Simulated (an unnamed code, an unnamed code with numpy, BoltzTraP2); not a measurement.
# How the level of theory moves the band edges of GaAs, part 2 of 2

Which level of theory is worth its cost for the band edges of GaAs?

unnamed code; DFT LDA, scalar-relativistic, plane waves, PAW (the session's first sound run).

So far, gap on the ground-state mesh (eV): step 2 (run at the given cell, LDA) 0.285; step 6 (BLYP) 0.352; step 7 (BLYP, other band count) 0.352; step 8 (r2SCAN, cutoff 500 eV) 1.02; step 9 (r2SCAN, cutoff 500 eV, other band count) 1.02.

## Step 10: Self-consistent run, PBE

The same cell under PBE, so that only the level of theory changes.

This step: DFT PBE, scalar-relativistic, plane waves, PAW (unnamed code).

input.yaml reads:

```yaml
crystal:
  lattice:
    - [0.0, 2.82685, 2.82685]
    - [2.82685, 0.0, 2.82685]
    - [2.82685, 2.82685, 0.0]
  atoms:
    - { symbol: Ga, position: [0.0, 0.0, 0.0] }
    - { symbol: As, position: [0.75, 0.75, 0.75] }
kpoints:
  mp_grid: { grid: [12, 12, 12] }
hamiltonian:
  xc: pbe
scf:
  occupations: { method: gaussian, width: 0.01 }
output:
  forces: true
  stress: true
  eigenvalues: true
  populations: true
```

On the command line:

```sh
$ dft run input.yaml --threads 4 --pin off --max-ram 9216MiB --backend cpu --events-out ev --progress --plain --runs-dir out
```

Numbers of over 12 decimals in the logs are rounded to 6 here.

Output:

```text
[...]
Crystal: 2 atoms, lattice volume = 45.179 Å³
Basis set: ecut = 420 eV, 893 PW (Γ), exchange–correlation on 54×54×54 points (8 copies of the dense FFT grid, shifted against one another)
Bands: 18, of which v1, the nominal top of the filled ones, is band 14 counted from 1 (13 counted from 0)
Symmetry: 24 space group operations
[...]
k-points: 72 of 1728 (time reversal used)
[...]
k-point 1: bands = [... 10 lower, -4.4635, 6.9699, 8.0687, 8.0687, 9.5396, 12.0775, 12.0915, 12.0915]
  k-point 2: bands = [... 10 lower, -4.2249, 5.4731, 7.8023, 7.8023, 9.8178, 12.4692, 12.4692, 12.8681]
  k-point 71: bands = [... 10 lower, -1.9881, 1.5596, 4.6518, 4.8451, 12.8057, 12.9067, 13.5990, 14.2322]
--- Löwdin populations: 2 sites ---
  site symbol       q [e]
     0     Ga     12.9476
     1     As     15.0112
  spilling = 0.001472 (of n_electrons = 28.000000)
[key lines of the parts left out:]
SCF converged after 6 iterations
Free energy (F): -8639.838692 eV
Fermi energy:    8.440153 eV
P = ⅓ Tr σ = 3.2937 GPa (32.937 kbar)
```

It took 1.3 s on 4 threads of Intel Xeon Platinum 8375C at 2.90GHz (Ice Lake), shared host; peak memory 0.46 GiB.

This step gave:

```yaml
free_energy: -8639.8387 eV
pressure: 3.294 GPa
energy_per_atom: -4319.9193 eV
gap_on_the_ground_state_mesh: 0.5163 eV
direct_gap_on_the_ground_state_mesh: 0.5163 eV
```

Against step 8 (now PBE and cutoff 420 eV), the gap on the ground-state mesh goes from 1.02 to 0.516 eV and the pressure goes from 0.515 GPa to 3.29 GPa.

## Step 11: Effective masses, PBE

The geometry of step 9 again, with the functional and the cutoff changed.

input.yaml, the sections that differ from step 10:

```yaml
scf:
  occupations: { method: gaussian, width: 0.01 }
  n_extra_bands: 8
output:
  eigenvalues: true
  eigenstates:
    kpoints:
      - [0.0, 0.0, 0.0]
      - [0.0, 0.003599257, 0.003599257]
      - [0.003599257, 0.0, 0.003599257]
      - [0.003599257, 0.003599257, 0.0]
      - [0.002545059, 0.002545059, 0.005090118]
      - [-0.002545059, 0.002545059, 0.0]
      - [0.002545059, 0.005090118, 0.002545059]
      - [-0.002545059, 0.0, 0.002545059]
      [... 204 more points cut here ...]
checkpoint:
  read: start.run
  write: ck
  compress: false
  write_wavefunctions: false
  write_every: 100000
# crystal, kpoints, hamiltonian: as in step 10
```

The cutoff isn't typed and follows the default for these files.

Output:

```text
[...]
Crystal: 2 atoms, lattice volume = 45.179 Å³
Basis set: ecut = 420 eV, 893 PW (Γ)
Bands: 22, of which v1, the nominal top of the filled ones, is band 14 counted from 1 (13 counted from 0)
Symmetry: 24 space group operations
[...]
k-points: 72 of 1728 (time reversal used)
[...]
--- Band table (eV; the first three rows and the last of 72) ---
  k-point 0: bands = [... 10 lower, -4.5456, 8.1818, 8.1818, 8.1818, 8.6981, 11.9228, 11.9228, 11.9228, ... 4 higher]
  k-point 1: bands = [... 10 lower, -4.4636, 6.9698, 8.0686, 8.0686, 9.5396, 12.0775, 12.0914, 12.0914, ... 4 higher]
  k-point 2: bands = [... 10 lower, -4.2250, 5.4730, 7.8022, 7.8022, 9.8177, 12.4692, 12.4692, 12.8680, ... 4 higher]
  k-point 71: bands = [... 10 lower, -1.9882, 1.5596, 4.6517, 4.8450, 12.8056, 12.9066, 13.5989, 14.2321, ... 4 higher]
[key lines of the parts left out:]
SCF converged after 3 iterations
Free energy (F): -8639.838688 eV
Fermi energy:    8.440061 eV
```

Run time: 2.9 s. Hardware: 4 threads; peak memory 0.43 GiB; 11 s of CPU time.

This step gave:

* gap: 0.5163 eV
* least direct gap at the extrema: 0.5163 eV

Principal masses from central differences at 0.008 and 0.03 1/Å; none where several bands meet, where no mass tensor could be fitted or where the gap at the point is too small for a parabola. Band extrema:

```csv
band,point,k1,k2,k3,valleys in the zone,degeneracy,E - E_VBM (eV),direct gap there (eV),m1 (m_e),m2 (m_e),m3 (m_e),DOS mass of one valley (m_e),conductivity mass (m_e),non-parabolicity (1/eV)
conduction,Γ,0,0,0,1,1,0.5163,0.5163,0.0304,0.0304,0.0304,0.0304,0.0304,1.9
conduction,L,0,0,-0.5,4,1,1.004,2.144,0.103,0.103,1.74,0.263,0.149,0.46
conduction,Γ-X 0.85,0,0.4265,0.4265,6,1,1.421,4.005,0.217,0.217,1.07,0.369,0.295,-
valence,Γ,0,0,0,1,3,0,0.5163,-,-,-,-,-,-
```

The gap goes from 0.28 eV at the first level to 0.52 eV.

## Step 12: Ground state, PBEsol

The same cell under PBEsol, so that only the level of theory changes.

This step: DFT PBEsol, scalar-relativistic, plane waves, PAW (unnamed code).

input.yaml, the sections that differ from step 11:

```yaml
hamiltonian:
  xc: pbesol
scf:
  occupations: { method: gaussian, width: 0.01 }
output:
  forces: true
  stress: true
  eigenvalues: true
  populations: true
# crystal, kpoints: as in step 11
# checkpoint: removed
```

Output:

```text
[...]
Crystal: 2 atoms, lattice volume = 45.179 Å³
Basis set: ecut = 420 eV, 893 PW (Γ), exchange–correlation on 54×54×54 points (8 copies of the dense FFT grid, shifted against one another)
Bands: 18, of which v1, the nominal top of the filled ones, is band 14 counted from 1 (13 counted from 0)
Symmetry: 24 space group operations
[...]
k-points: 72 of 1728 (time reversal used)
[...]
k-point 1: bands = [... 10 lower, -4.6211, 6.8108, 7.9347, 7.9347, 9.3555, 11.8927, 11.9200, 11.9200]
  k-point 2: bands = [... 10 lower, -4.3816, 5.3118, 7.6663, 7.6663, 9.6256, 12.2987, 12.2987, 12.6661]
  k-point 71: bands = [... 10 lower, -2.1335, 1.4031, 4.4817, 4.6736, 12.6439, 12.6799, 13.3959, 14.0023]
--- Löwdin populations: 2 sites ---
  site symbol       q [e]
     0     Ga     12.9612
     1     As     14.9990
  spilling = 0.001420 (of n_electrons = 28.000000)
[key lines of the parts left out:]
SCF converged after 6 iterations
Free energy (F): -8556.859830 eV
Fermi energy:    8.270211 eV
P = ⅓ Tr σ = 0.2069 GPa (2.069 kbar)
```

It took 1.3 s on 4 threads; peak memory 0.47 GiB; 4.3 s of CPU time.

This step gave:

| Quantity | Value |
| --- | --- |
| free energy | -8556.8598 eV |
| pressure | 0.2069 GPa |
| energy per atom | -4278.4299 eV |
| gap on the ground-state mesh | 0.4422 eV |
| direct gap on the ground-state mesh | 0.4422 eV |

Against step 10 (now PBEsol), the gap on the ground-state mesh goes from 0.516 to 0.442 eV and the pressure goes from 3.29 GPa to 0.207 GPa.

## Step 13: Effective masses, PBEsol

Against step 11, at the same geometry, the functional changes.

input.yaml, the sections that differ from step 12:

```yaml
scf:
  occupations: { method: gaussian, width: 0.01 }
  n_extra_bands: 8
output:
  eigenvalues: true
  eigenstates:
    kpoints:
      - [0.0, 0.0, 0.0]
      - [0.0, 0.003599257, 0.003599257]
      - [0.003599257, 0.0, 0.003599257]
      - [0.003599257, 0.003599257, 0.0]
      - [0.002545059, 0.002545059, 0.005090118]
      - [-0.002545059, 0.002545059, 0.0]
      - [0.002545059, 0.005090118, 0.002545059]
      - [-0.002545059, 0.0, 0.002545059]
      [... 204 more points cut here ...]
checkpoint:
  read: start.run
  write: ck
  compress: false
  write_wavefunctions: false
  write_every: 100000
# crystal, kpoints, hamiltonian: as in step 12
```

Output:

```text
[...]
Crystal: 2 atoms, lattice volume = 45.179 Å³
Basis set: ecut = 420 eV, 893 PW (Γ)
Bands: 22, of which v1, the nominal top of the filled ones, is band 14 counted from 1 (13 counted from 0)
Symmetry: 24 space group operations
[...]
k-points: 72 of 1728 (time reversal used)
[...]
--- Band table (eV; the first three rows and the last of 72) ---
  k-point 0: bands = [... 10 lower, -4.7034, 8.0489, 8.0489, 8.0489, 8.4912, 11.7504, 11.7504, 11.7504, ... 4 higher]
  k-point 1: bands = [... 10 lower, -4.6211, 6.8108, 7.9347, 7.9347, 9.3555, 11.8926, 11.9200, 11.9200, ... 4 higher]
  k-point 2: bands = [... 10 lower, -4.3817, 5.3118, 7.6663, 7.6663, 9.6256, 12.2987, 12.2987, 12.6660, ... 4 higher]
  k-point 71: bands = [... 10 lower, -2.1335, 1.4031, 4.4817, 4.6736, 12.6438, 12.6799, 13.3959, 14.0022, ... 4 higher]
[key lines of the parts left out:]
SCF converged after 3 iterations
Free energy (F): -8556.859828 eV
Fermi energy:    8.270182 eV
```

Elapsed: 3 s, on 4 threads; peak memory 0.44 GiB.

This step gave:

* gap: 0.4422 eV
* least direct gap at the extrema: 0.4422 eV

Principal masses from central differences at 0.008 and 0.03 1/Å; none where several bands meet, where no mass tensor could be fitted or where the gap at the point is too small for a parabola. Band extrema:

```
      band     point  k1      k2      k3  valleys in the zone  degeneracy  E - E_VBM (eV)  direct gap there (eV)  m1 (m_e)  m2 (m_e)  m3 (m_e)  DOS mass of one valley (m_e)  conductivity mass (m_e)  non-parabolicity (1/eV)
conduction         Γ   0       0       0                    1           1          0.4422                 0.4422    0.0262    0.0262    0.0262                        0.0262                   0.0262                      2.2
conduction         L   0       0    -0.5                    4           1          0.9293                  2.075    0.0992    0.0992      1.72                         0.257                    0.145                     0.47
conduction  Γ-X 0.86   0  0.4304  0.4304                    6           1           1.318                  3.929     0.214     0.214      1.13                         0.373                    0.294                        -
   valence         Γ   0       0       0                    1           3               0                 0.4422         -         -         -                             -                        -                        -
```

The gap goes from 0.28 eV at the first level to 0.44 eV.

## Step 14: The levels side by side

This step: a comparison of the levels above (unnamed code with numpy post-processing).

Conductivity masses. Electrons: from the curvature at the edge. Holes: thermal values at 300 K, over all valleys and branches. CPU times add up the ground-state, band and mass runs of each level on shared hosts; where the first level's ground state is a relaxation, they do not compare like with like.

```
                        level  gap (eV)  VBM  CBM  electron conductivity mass (mₑ)  hole conductivity mass (mₑ)  CPU (s)
                     LDA, PAW     0.285    Γ    Γ                           0.0175                        0.372       27
PBE, spin-orbit coupling, PAW     0.408    Γ    Γ                           0.0282                        0.422      190
                    BLYP, PAW     0.352    Γ    Γ                           0.0214                        0.389       28
                  r2SCAN, PAW     1.016    Γ    Γ                           0.0532                        0.389       59
                     PBE, PAW     0.516    Γ    Γ                           0.0304                        0.376       37
                  PBEsol, PAW     0.442    Γ    Γ                           0.0262                         0.37       37
```

## Step 15: Summary of results

| Quantity | Value |
| --- | --- |
| LDA, PAW | gap 0.28 eV, Γ to Γ, electron conductivity mass 0.0175 mₑ |
| PBE, spin-orbit coupling, PAW | gap 0.41 eV, Γ to Γ, electron conductivity mass 0.0282 mₑ |
| BLYP, PAW | gap 0.35 eV, Γ to Γ, electron conductivity mass 0.0214 mₑ |
| r2SCAN, PAW | gap 1.02 eV, Γ to Γ, electron conductivity mass 0.0532 mₑ |
| PBE, PAW | gap 0.52 eV, Γ to Γ, electron conductivity mass 0.0304 mₑ |
| PBEsol, PAW | gap 0.44 eV, Γ to Γ, electron conductivity mass 0.0262 mₑ |

What this shows: The electron mass follows the gap, from 0.018 to 0.053 mₑ, so it needs a level that gets the gap right. At the common cell the levels leave pressures from -1.9 to 6.8 GPa; each relaxed on its own would give another gap. Spin–orbit coupling changes the gap by -0.11 eV. The widest gap comes from a level without spin–orbit coupling, which acts on the edges that have heavy-atom p or d character. Every level here is semilocal, and such functionals tend to give gaps that are too small, so their spread is no measure of the error. All levels share one cell, so the differences come from the level of theory, with the cutoffs and files that go with it.

Calculation against experiment:

| quantity | measured | LDA | PBE spin-orbit | BLYP | r2SCAN | PBE | PBEsol |
| --- | --- | --- | --- | --- | --- | --- | --- |
| band gap (direct gap) (eV) | 1.418 | 0.28 (-1.13 eV) | 0.41 (-1.01 eV) | 0.35 (-1.07 eV) | 1.02 (-0.40 eV) | 0.52 (-0.90 eV) | 0.44 (-0.98 eV) |

Cost of the run behind each value, in core time: LDA 11 s, PBE spin-orbit 58 s, BLYP 11 s, r2SCAN 19 s, PBE 11 s, PBEsol 12 s.

Measured values from arxiv:0805.2212 (2008).

How well it matches: For the band gap, of the levels listed nearest comes r2SCAN (-0.40 eV, a clear miss) and farthest LDA (-1.13 eV, a clear miss). Local and semilocal functionals usually give gaps below the measured ones. An optical gap can lie under the band gap by the exciton's binding. Zero-point and thermal motion shift the measured gap. No cell relaxation is part of this session.

[Launcher and loader lines and one remark on files are left out of these logs.]

[Logs are printed without paths, hosts, clocks, repeated set-up lines and the standing remarks that a program may print on its own settings, such as how far it seeks lower states.]

[Hosts, paths, dates, database ids (printed as entryN), source tags and the programs' standing remarks are cut or masked in the printed files.]
